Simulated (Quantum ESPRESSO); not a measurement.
## BaLiF3: pressure against volume, fitted and tested on a withheld row

System: BaLiF3, 1 Ba, 1 Li and 3 F in the cell, space group Pm-3m. From the study “BaLiF3 (Pm-3m): a mode Grüneisen parameter, worked out”.

Method: DFT LDA, scalar-relativistic, plane waves, PseudoDojo norm-conserving pseudopotentials (Quantum ESPRESSO 7.5). Settings shared by all rows: cutoff 92 Ry, 8×8×8 k-mesh, fixed occupations, SCF threshold 1.00e-12 Ry. Runs of the series that gave no result are left out: vol1.03-ph (timeout).

Each row is one run; the cell is scaled evenly and the fractional positions agree within 0.0002.

The table, with one value held back (times on 4 MPI ranks of Intel Xeon Platinum 8488C (Sapphire Rapids), shared host):

```
volume (Å³/atom)  pressure (GPa)  time
          11.087            6.65  23 s
          11.441               ?  15 s
          11.795           -0.01  21 s
          12.149           -2.57  17 s
          12.503           -4.72  24 s
```

Choose a law, fit it, and give the withheld pressure (volume = 11.441 Å³/atom).

**Law.** The bulk modulus is B = −dP/d ln V, and it changes with volume, so the pressure is fitted as a parabola in u = ln(V/11.795). In symbols, P = c0 + c1 u + c2 u², with pressure in GPa.

**Fit.** Least squares on 4 rows gives c0 = -0.0019888, c1 = -93.7521 and c2 = 221.102.

```csv
volume (Å³/atom),u,computed,fit,computed − fit
11.087,-0.061902,6.65,6.649,0.001
11.795,0,-0.01,-0.002,-0.008
12.149,0.029571,-2.57,-2.581,0.011
12.503,0.058293,-4.72,-4.716,-0.004
```

At V = 11.795, where u = 0, the slope gives B = −dP/d ln V = 93.8 GPa. The fit crosses zero pressure at u = -2.1e-5, V = 11.79 Å³/atom.

**Prediction.** At volume = 11.441 Å³/atom, u = -0.030472, so the law predicts 3.060 GPa. The computed value is 3.03 GPa, 0.030 below the prediction (1.0 % of it). The row lies between fitted rows, so this is an interpolation.

[Host names and launcher messages were left out of these logs when they were recorded.]

[Logs are printed without paths, hosts, clocks, repeated set-up lines and the standing remarks that a program may print on its own settings, such as how far it seeks lower states.]

[Hosts, paths, dates, database ids (printed as entryN), source tags and the programs' standing remarks are cut or masked in the printed files.]
